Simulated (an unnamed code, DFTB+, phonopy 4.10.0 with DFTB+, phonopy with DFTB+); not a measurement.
# CsHgF3 (Pm-3m): a ladder of cost for phonons, part 2 of 3

Aim: how near do cheap force models come to DFT for the phonons of CsHgF3 (Pm-3m)?

unnamed code; DFT LDA, scalar-relativistic, plane waves, PAW (first level; the others are named where they enter).

So far. Step 2 (A probe with smearing): A gap of 0.44 eV opens on this mesh, so the crystal is taken as an insulator; the start stands at -3.3 GPa. Step 4 (Tight relaxation): The pressure is down to 0.003 GPa, small enough for phonons. The relaxed cell has a = 4.489 Å (conventional setting).

## (5) Linear response in the unnamed code

Linear response needs no supercell and no finite shift, so it serves as the reference. The response to a field is asked too, for the Born charges and infrared strengths. Its interpolated bands hold the LO-TO term, so only solved modes are compared with the displaced cells.

Input file input.yaml:

```yaml
crystal:
  lattice:
    - [4.4890072361, 0.0, 0.0]
    - [0.0, 4.4890072361, 0.0]
    - [0.0, 0.0, 4.4890072361]
  atoms:
    - { symbol: Cs, position: [0.0, 0.0, 0.0] }
    - { symbol: Hg, position: [0.5, 0.5, 0.5] }
    - { symbol: F, position: [0.0, 0.5, 0.5] }
    - { symbol: F, position: [0.5, 0.0, 0.5] }
    - { symbol: F, position: [0.5, 0.5, 0.0] }
kpoints:
  mp_grid: { grid: [8, 8, 8] }
hamiltonian:
  xc: lda
scf:
  occupations: { method: fixed }
output:
  eigenvalues: true
phonons:
  method: dfpt
  dielectric: true
  rigid_motions: translations
  qmesh: [2, 2, 2]
  temperatures: { t_max: 1000, t_step: 50 }
  qpath:
    path:
      - [[0.0, 0.0, 0.0], [0.0, 0.5, 0.0], [0.5, 0.5, 0.0], [0.0, 0.0, 0.0], [0.5, 0.5, 0.5], [0.0, 0.5, 0.0]]
      - [[0.5, 0.5, 0.5], [0.5, 0.5, 0.0]]
    npoints: 12
```

The run is started by

```
dft run input.yaml --threads 2 --pin off --max-ram 5120MiB --backend cpu --events-out ev --progress --plain --runs-dir out
```

Numbers of over 12 decimals in the logs are rounded to 6 here.

The log of the run:

```text
[...]
Crystal: 5 atoms, lattice volume = 90.459 Å³
Basis set: ecut = 420 eV, 1791 PW (Γ), exchange–correlation on 64×64×64 points (8 copies of the dense FFT grid, shifted against one another)
Bands: 30, of which v1, the nominal top of the filled ones, is band 25 counted from 1 (24 counted from 0)
Symmetry: 48 space group operations
k-points: 170 of 512 (irreducible under 2 space group operations, time reversal used)
[...]
SCF iter   1: F=—  HF=-21410.280561 eV  |F-HF|=—  |Δ(HF+E_count)|=         —  Δρ=1.76e-2  dr2=2.06e-1  ethr=1.77e-3  ⟨swp⟩=5.1  Hψ=18321  notcnv=0  defer=417
[...]
SCF iter   9: F=-21410.224087 eV  HF=-21410.224087 eV  |F-HF|=3.64e-12  |Δ(HF+E_count)|=  1.24e-10  Δρ=1.08e-7  dr2=1.11e-11  ethr=1.00e-12  ⟨swp⟩=11.7  Hψ=30681  notcnv=0
SCF 1 converged in 9 iterations: F = -21410.224087 eV  dr2 = 1.11e-11
[...]
NSCF: frozen V_eff on 52 k-points
DFPT response loops at Γ: preconditioner auto → Resta (q_TF=auto, 2.472 Å⁻¹)  ε∞=11.8 (no band partly filled); β = 1.00, the filter's whole step (`scf.mixing.beta` (0.50) is not read by the response loops at its default; to damp them type it under 1.00, their step now; it binds the ground state too); Broyden in place of MSR1
── the response to a field inside a basis, on 8×8×8 k-points: an SCF that follows is theirs, and a resumed run solves both again ──
Bands: 26, of which v1, the nominal top of the filled ones, is band 25 counted from 1 (24 counted from 0)
k-points: 20 of 512
[...]
Eigensolver: Dense (20 Hₖ)
SCF iter   1: F=—  HF=-21410.205307 eV  |F-HF|=—  |Δ(HF+E_count)|=         —  Δρ=7.03e-4  dr2=9.09e-5  ethr=1.00e-1
[...]
SCF iter   4: F=-21410.205260 eV  HF=-21410.205260 eV  |F-HF|=2.40e-8  |Δ(HF+E_count)|=   1.78e-6  Δρ=8.75e-6  dr2=6.47e-8  ethr=7.87e-9
SCF 1 converged in 4 iterations: F = -21410.205260 eV  dr2 = 6.47e-8
[...]
DFPT response loops at q = (0, 0, -0.5) (fractional): preconditioner auto → Resta (q_TF=auto, 2.472 Å⁻¹)  ε∞=11.8 (no band partly filled); β = 1.00, the filter's whole step (`scf.mixing.beta` (0.50) is not read by the response loops at its default; to damp them type it under 1.00, their step now; it binds the ground state too); Broyden in place of MSR1
[...]
SCF converged after 9 iterations
Free energy (F): -21410.224087 eV
[...]
Internal energy: -21410.224087 eV  (E = F + TS)
E sigma→0 (E₀):  -21410.224087 eV
Fermi energy:    6.248303 eV
[...]
--- Band table (eV; the first three rows and the last of 170) ---
  k-point 0: bands = [... 21 lower, 3.3975, 3.7519, 3.7519, 3.7519, 6.6763, 12.3623, 12.3623, 13.9105, ... 1 higher]
  k-point 1: bands = [... 21 lower, 3.4339, 3.6716, 3.7605, 3.7605, 7.0279, 12.4722, 12.5543, 13.9502, ... 1 higher]
  k-point 2: bands = [... 21 lower, 3.4401, 3.7861, 3.8509, 3.8509, 7.9222, 12.7510, 12.7783, 14.3226, ... 1 higher]
  k-point 169: bands = [... 21 lower, 4.3411, 4.3411, 6.2483, 6.2483, 11.8527, 11.9488, 11.9488, 11.9488, ... 1 higher]
--- Phonons (Γ-DFPT): 4 representative perturbations + reference, on 170 of 512 k-points (Σ response iterations 13) ---
  k mesh reduced under 2 symmetry operations, with k and −k counted as one. Each operation leaves every solved perturbation unchanged. A smaller set is not considered because the run solves the response to a homogeneous field
  ASR residual: 6.895e-5 → 0.000e0 eV/Å²; symmetrization residual: 1.908e-5 eV/Å²
  ASR residual per site (eV/Å²): 4.04e-5 6.90e-5 4.50e-5 4.50e-5 4.50e-5
  Γ frequencies (cm⁻¹): 0.00 0.00 0.00 61.64 61.64 61.64 62.56 62.56 62.56 85.68 85.68 85.68 389.11 389.11 389.11
  ε∞ (high-frequency dielectric tensor):
        3.388260     0.000000     0.000000
        0.000000     3.388260     0.000000
        0.000000     0.000000     3.388260
  ε⁰ (static dielectric tensor: ions relaxed, cell fixed):
       16.050257    -0.000000     0.000000
       -0.000000    16.050257    -0.000000
        0.000000    -0.000000    16.050257
  ε⁰ − ε∞ (ionic part):
       12.661997    -0.000000     0.000000
       -0.000000    12.661997    -0.000000
        0.000000    -0.000000    12.661997
  softest optical mode at Γ: 61.64 cm⁻¹; the repairs (sum rule, projections) moved no ω² at Γ by more than (2.18 cm⁻¹)²
  Born effective charges Z* (e; rows j = field, columns β = displacement):
    site 0:
         1.36323   -0.00000    0.00000
        -0.00000    1.36323    0.00000
        -0.00000    0.00000    1.36323
    site 1:
         2.68830    0.00000    0.00000
        -0.00000    2.68830    0.00000
        -0.00000    0.00000    2.68830
    site 2:
        -2.10451    0.00000    0.00000
         0.00000   -0.97351    0.00000
         0.00000    0.00000   -0.97351
    site 3:
        -0.97351   -0.00000   -0.00000
        -0.00000   -2.10451    0.00000
         0.00000    0.00000   -0.97351
    site 4:
        -0.97351   -0.00000   -0.00000
         0.00000   -0.97351    0.00000
        -0.00000    0.00000   -2.10451
  Z* charge neutrality: 9.056e-4 e pre-enforcement
  solved inside a basis spanned on kpoints, on 8×8×8 k-points, its susceptibility summed on 12×12×12: ε∞ is read to err by 8.1e-3, Z* by 2.1e-2 e (field_mesh: kpoints solves on kpoints); Z* is corrected for what the basis lacks
  optical modes at Γ without the LO–TO term, one row a degenerate level:
      ω (cm⁻¹)  modes    IR ((D/Å)²/amu)
         61.64      3             0.3218
         62.56      3             0.0000
         85.68      3            10.4422
        389.11      3            15.7376
  optical modes at Γ + LO–TO along q̂ = [1.0000, 0.0000, 0.0000]:
      ω (cm⁻¹)  modes    IR ((D/Å)²/amu)
         61.64      2             0.2145
         62.37      1             0.0015
         62.56      3             0.0000
         85.68      2             6.9615
        163.00      1             2.0740
        389.11      2            10.4917
        439.95      1             6.7584
  optical modes at Γ + LO–TO along q̂ = [0.0000, 1.0000, 0.0000]:
      ω (cm⁻¹)  modes    IR ((D/Å)²/amu)
         61.64      2             0.2145
         62.37      1             0.0015
         62.56      3             0.0000
         85.68      2             6.9615
        163.00      1             2.0740
        389.11      2            10.4917
        439.95      1             6.7584
  optical modes at Γ + LO–TO along q̂ = [0.0000, 0.0000, 1.0000]:
      ω (cm⁻¹)  modes    IR ((D/Å)²/amu)
         61.64      2             0.2145
         62.37      1             0.0015
         62.56      3             0.0000
         85.68      2             6.9615
        163.00      1             2.0740
        389.11      2            10.4917
        439.95      1             6.7584
--- Phonons (arbitrary-q DFPT): 4 irreducible q on the 2×2×2 mesh ---
  q = [0.0000, 0.0000, 0.0000] (star 1, of the zone-centre solve; hermiticity 3.89e-6, symmetrization 2.80e-7): 0.00 0.00 0.00 61.64 61.64 61.64 62.56 62.56 62.56 85.68 85.68 85.68 389.11 389.11 389.11
  q = [0.0000, 0.0000, -0.5000] (star 3, 9 solved perturbations in 975 linear systems a pass and spin channel, the states on 125 of 512 k-point pairs; hermiticity 2.21e-6, symmetrization 1.92e-8): 40.34 40.34 47.54 47.54 71.86 77.40 77.40 81.76 85.99 85.99 123.53 178.64 389.34 389.34 395.32
[...]
sum rule: each row above includes the acoustic sum rule's correction from the zone centre's row sums; it moved no ω² by more than (0.80 cm⁻¹)²
  mesh force constants: q→R imaginary residual 6.36e-18; ASR residual 6.895e-5 → 0.000e0 eV/Å²; symmetrization residual 1.421e-14 eV/Å²
  interpolated dispersion: 75 rows × 15 modes
  density of states and harmonic sums: on the 14×14×14 q-mesh, interpolated from the force constants of a 2×2×2 supercell (with the dipole–dipole term)
  largest difference from the sums on the solved wave vectors: F 1.32e-1 eV, S 1.89e-4 and C_V 5.74e-5 eV/K
  zero-point energy: 0.124372 eV/cell   skipped modes (ω ≤ 0): 24, of them read as no rigid motion or as one in doubt: 21 (8.200e-2 modes/cell left out, lowest -25.63 cm⁻¹)   left out of the sums: 5.54e-3 of the cell's modes: C_V's classical limit lies that fraction below 3 k_B per atom; for a crystal, a wire or a layer, F and S can be off by more, and a phonons.interpolated_qmesh denser along its periods is the remedy for the sampling
```

The job ended after 9.8 min (2 threads of Intel Xeon Platinum 8488C (Sapphire Rapids), shared host; peak memory 2 GiB; 18 min of CPU time).

Numbers from this step:

- sum-rule residual before enforcement: 6.90e-5 eV/Å²
- miss of the charge sum rule: 9.06e-4 e
- estimated error of the dielectric tensor: 0.008113
- estimated error of the Born charges: 0.02142 e
- lowest frequency on the path: -25.63 cm⁻¹
- share of modes beyond 3i cm⁻¹ on the dense interpolated mesh: 0.0036
- highest optical zone-centre mode (no LO-TO term): 389.1 cm⁻¹
- lowest optical zone-centre mode: 61.64 cm⁻¹
- mean high-frequency dielectric constant: 3.388
- largest Born charge in size (third of the trace): 2.688 e
- mean static dielectric constant: 16.05
- highest mode moved by the LO-TO term: 439.9 cm⁻¹
- lowest mode on the q mesh (acoustic ones at the zone centre apart): -25.63 cm⁻¹

Frequencies (cm⁻¹) at each irreducible wavevector; negative means imaginary. Frequencies by wavevector:

```csv
q (fractions),star,mode 1,mode 2,mode 3,mode 4,mode 13,mode 14,mode 15
0 0 0,1,0,0,0,61.64,389.1,389.1,389.1
0 0 -0.5,3,40.34,40.34,47.54,47.54,389.3,389.3,395.3
0 -0.5 -0.5,3,10.5,45.94,48.42,56.61,158.8,389.3,437.6
-0.5 -0.5 -0.5,1,-25.63,-25.63,-25.63,60.52,132.9,132.9,459.6
```

No LO-TO term; unit eigenvectors of the mass-weighted matrix. Modes at Γ, with each element's share of the kinetic energy:

```csv
mode,frequency (cm⁻¹),Cs %,Hg %,F %
1,0.0,34,51,15
2,0.0,34,51,15
3,0.0,34,51,15
4,61.6,63,34,3
5,61.6,63,34,3
6,61.6,63,34,3
7,62.6,0,0,100
8,62.6,0,0,100
9,62.6,0,0,100
10,85.7,3,8,89
11,85.7,3,8,89
12,85.7,3,8,89
13,389.1,0,6,94
14,389.1,0,6,94
15,389.1,0,6,94
```

Displacements in mode 5 (61.6 cm⁻¹), the largest set to 1:
```
Cs1 -0.33  0.33  1.00
Hg2  0.20 -0.20 -0.60
F3   0.17 -0.03 -0.08
F4   0.03 -0.17 -0.08
F5   0.03 -0.03 -0.51
```

Displacements in mode 9 (62.6 cm⁻¹), the largest set to 1:
```
Cs1  0.00  0.00  0.00
Hg2  0.00  0.00  0.00
F3   0.00  0.14 -1.00
F4  -0.15  0.00  1.00
F5   0.15 -0.14  0.00
```

Transverse modes. Lines of the infrared spectrum (strongest = 100):

```csv
position (cm⁻¹),"IR intensity ((D/Å)²/amu), degenerate modes summed, relative"
62,2.0
63,0.0
86,66
389,100
```

The lowest mode on the 2×2×2 mesh, acoustic ones at Γ apart, is imaginary, 26i cm⁻¹.

## (6) Forces on displaced supercells, DFTB+ GFN1-xTB

Moving one atom of a 2×2×2 supercell by 0.03 Å and reading all forces gives a row of force constants; symmetry keeps the number of cells small. Extended tight binding keeps a minimal basis and fitted matrix elements, to save cost against DFT; its parameters were fitted to molecules.

This step: GFN1-xTB tight binding, periodic (DFTB+ 25.1).

Input file forces.py:

```python
import os
import numpy as np
from ase.io import read, write
from ase.units import Rydberg
from ase.calculators.dftb import Dftb
from glob import glob

def calculator(label):
    return Dftb(label=label, directory=label, kpts={'size': (4, 4, 4), 'gamma': True}, Hamiltonian_='xTB', Hamiltonian_Method='GFN1-xTB', Hamiltonian_SCCTolerance=1e-8, Hamiltonian_MaxSCCIterations=200, Hamiltonian_Filling='Fermi { Temperature [K] = 300 }', Hamiltonian_Mixer='Broyden { MixingParameter = 0.1 }')

forces = []
for name in sorted(glob('POSCAR-*')):
    atoms = read(name, format='vasp')
    atoms.calc = calculator(name.replace('POSCAR', 'disp'))
    forces.append(atoms.get_forces())
    print(name, 'energy', round(atoms.get_potential_energy(), 6), 'eV  largest force', round(float(abs(forces[-1]).max()), 5), 'eV/A', flush=True)
np.save('forces.npy', np.array(forces))
```

Input file POSCAR:

```
Cs Hg F 
 1.0000000000000000
     4.4890072361195097   -0.0000000000000000    0.0000000000000000
    -0.0000000000000000    4.4890072361195097    0.0000000000000000
     0.0000000000000000    0.0000000000000000    4.4890072361195097
 Cs  Hg  F  
   1   1   3
Direct
 -0.0000000000000000  0.0000000000000000  0.0000000000000000
  0.4999999999999999  0.4999999999999999  0.4999999999999999
  0.0000000000000000  0.4999999999999999  0.4999999999999999
  0.4999999999999999  0.0000000000000000  0.4999999999999999
  0.4999999999999999  0.4999999999999999 -0.0000000000000000
```

Input file displace.py:

```python
import phonopy
from phonopy.interface.calculator import read_crystal_structure, write_supercells_with_displacements
cell, info = read_crystal_structure('POSCAR', interface_mode='vasp')
ph = phonopy.Phonopy(cell, supercell_matrix=[2, 2, 2], primitive_matrix='P')
ph.generate_displacements(distance=0.03)
write_supercells_with_displacements('vasp', ph.supercell, ph.supercells_with_displacements)
ph.save('phonopy_disp.yaml')
print(len(ph.supercells_with_displacements), 'displaced supercells of', len(ph.supercell), 'atoms')
```

The run is started by

```
python displace.py
OMP_NUM_THREADS=2 python forces.py
```

The log of the run:

```text
POSCAR-001 energy -3662.900624 eV  largest force 0.01364 eV/A
POSCAR-002 energy -3662.899332 eV  largest force 0.0997 eV/A
POSCAR-003 energy -3662.900316 eV  largest force 0.03672 eV/A
```

The largest force components lie between 0.014 and 0.100 eV/Å.

## (7) From forces to phonons, DFTB+ GFN1-xTB

Forces over shifts give the constants, symmetry fills in the rest, and the drift of the forces is removed so that the acoustic modes vanish at Γ. Only wavevectors that fit the supercell are exact.

Input file phonons.py:

```python
import numpy as np
import phonopy

ph = phonopy.load('phonopy_disp.yaml', produce_fc=False, is_nac=False)
f = np.load('forces.npy')
ph.forces = f - f.mean(axis=1, keepdims=True)
ph.produce_force_constants()
ph.symmetrize_force_constants()
ph.run_mesh([2, 2, 2], is_gamma_center=True)
m = ph.get_mesh_dict()
for q, w, x in zip(m['qpoints'], m['weights'], m['frequencies']):
    print('q', np.round(q, 4), 'weight', w, 'THz', np.round(x, 3))
ph.run_mesh([15, 15, 15], is_gamma_center=True)
ph.run_thermal_properties(temperatures=[100, 300], cutoff_frequency=0.05)
for t, F, S, C in zip(*ph.thermal_properties.thermal_properties):
    print(f'T {t:.0f} K  F {F:.3f} kJ/mol  S {S:.3f} J/K/mol  Cv {C:.3f} J/K/mol')
```

The run is started by

```
python phonons.py
```

The log of the run:

```text
<dir> DeprecationWarning: get_mesh_dict() is deprecated. Use the mesh property to access the Mesh result object; its qpoints, weights, frequencies, eigenvectors, and group_velocities attributes replace the dict keys.
  m = ph.get_mesh_dict()
q [0. 0. 0.] weight 1 THz [-2.444 -2.444 -2.444 -0.    -0.     0.     0.42   0.42   0.42   4.032
  4.032  4.032  5.606  5.606  5.606]
q [-0.5  0.   0. ] weight 3 THz [-1.943 -1.943 -0.068 -0.068  0.998  0.998  1.259  1.393  4.204  4.428
  4.428  4.96   4.96   5.007  6.508]
q [-0.5 -0.5  0. ] weight 3 THz [-2.998 -1.673  0.773  1.158  1.158  1.835  1.835  2.228  3.135  4.394
  4.394  5.131  5.218  5.218  6.269]
q [-0.5 -0.5 -0.5] weight 1 THz [-2.988 -2.988  1.179  1.179  1.179  2.298  2.298  2.298  3.146  3.146
  3.146  3.835  6.032  6.032  6.032]
T 100 K  F 2.546 kJ/mol  S 107.520 J/K/mol  Cv 86.523 J/K/mol
T 300 K  F -31.366 kJ/mol  S 215.327 J/K/mol  Cv 104.778 J/K/mol
```

Numbers from this step:

```
share of modes beyond 3i cm⁻¹ on the dense interpolated mesh       : 0.1358
lowest frequency on the path                                       : -99.99 cm⁻¹
highest optical zone-centre mode (no LO-TO term)                   : 187.0 cm⁻¹
lowest optical zone-centre mode                                    : -81.52 cm⁻¹
lowest mode on the q mesh (acoustic ones at the zone centre apart) : -99.99 cm⁻¹
```

No LO-TO term; unit eigenvectors of the mass-weighted matrix. The modes at Γ (shares of kinetic energy by element, %) (negative means imaginary):

```csv
mode,frequency (cm⁻¹),symmetry,Cs %,Hg %,F %
1,-81.5,T1u,11,2,87
2,-81.5,T1u,11,2,87
3,-81.5,T1u,11,2,87
4,0.0,T1u,34,51,15
5,0.0,T1u,34,51,15
6,0.0,T1u,34,51,15
7,14.0,T1u,55,39,6
8,14.0,T1u,55,39,6
9,14.0,T1u,55,39,6
10,134.5,T2u,0,0,100
11,134.5,T2u,0,0,100
12,134.5,T2u,0,0,100
13,187.0,T1u,0,7,93
14,187.0,T1u,0,7,93
15,187.0,T1u,0,7,93
```

Displacements in mode 1 (-81.5 cm⁻¹), the largest set to 1:
```
Cs1  0.00  0.00 -0.14
Hg2  0.00  0.00 -0.05
F3   0.00  0.01  0.29
F4   0.00  0.03  0.29
F5   0.00  0.01  1.00
```

Displacements in mode 15 (187.0 cm⁻¹), the largest set to 1:
```
Cs1  0.00  0.00  0.01
Hg2  0.00  0.00 -0.14
F3   0.00 -0.01  1.00
F4   0.00  0.01  1.00
F5   0.00 -0.01 -0.64
```

Frequencies (cm⁻¹) at each irreducible wavevector; negative means imaginary. Frequencies by wavevector:

```csv
q (fractions),star,mode 1,mode 2,mode 3,mode 4,mode 13,mode 14,mode 15
0 0 0,1,-81.52,-81.52,-81.52,0,187,187,187
-0.5 0 0,3,-64.83,-64.83,-2.28,-2.28,165.4,167,217.1
-0.5 -0.5 0,3,-99.99,-55.8,25.79,38.63,174,174,209.1
-0.5 -0.5 -0.5,1,-99.67,-99.67,39.33,39.33,201.2,201.2,201.2
```

Phonopy, no LO-TO term. The phonon branches at the labelled points (cm⁻¹):

```csv
point,branch 1,branch 2,branch 3,branch 4,branch 12,branch 13,branch 14,branch 15
Γ,-82,-82,-82,0,134,187,187,187
halfway,-74,-74,10,10,139,179,179,204
X,-65,-65,-2,-2,165,165,167,217
halfway,-73,-60,18,27,157,171,177,211
M,-100,-56,26,39,171,174,174,209
halfway,-67,-55,14,29,158,171,184,204
Γ,-82,-82,-82,0,134,187,187,187
halfway,-58,-58,29,30,144,183,183,202
R,-100,-100,39,39,128,201,201,201
halfway,-80,-62,30,31,150,184,185,206
X,-65,-65,-2,-2,165,165,167,217
jump to R,-100,-100,39,39,128,201,201,201
halfway,-100,-70,33,39,148,190,190,205
M,-100,-56,26,39,171,174,174,209
```

(Continued in part 3 of 3.)

[Host names and launcher messages were left out of these logs when they were recorded.]

[Logs are printed without paths, hosts, clocks, repeated set-up lines and the standing remarks that a program may print on its own settings, such as how far it seeks lower states.]

[Hosts, paths, dates, database ids (printed as entryN), source tags and the programs' standing remarks are cut or masked in the printed files.]
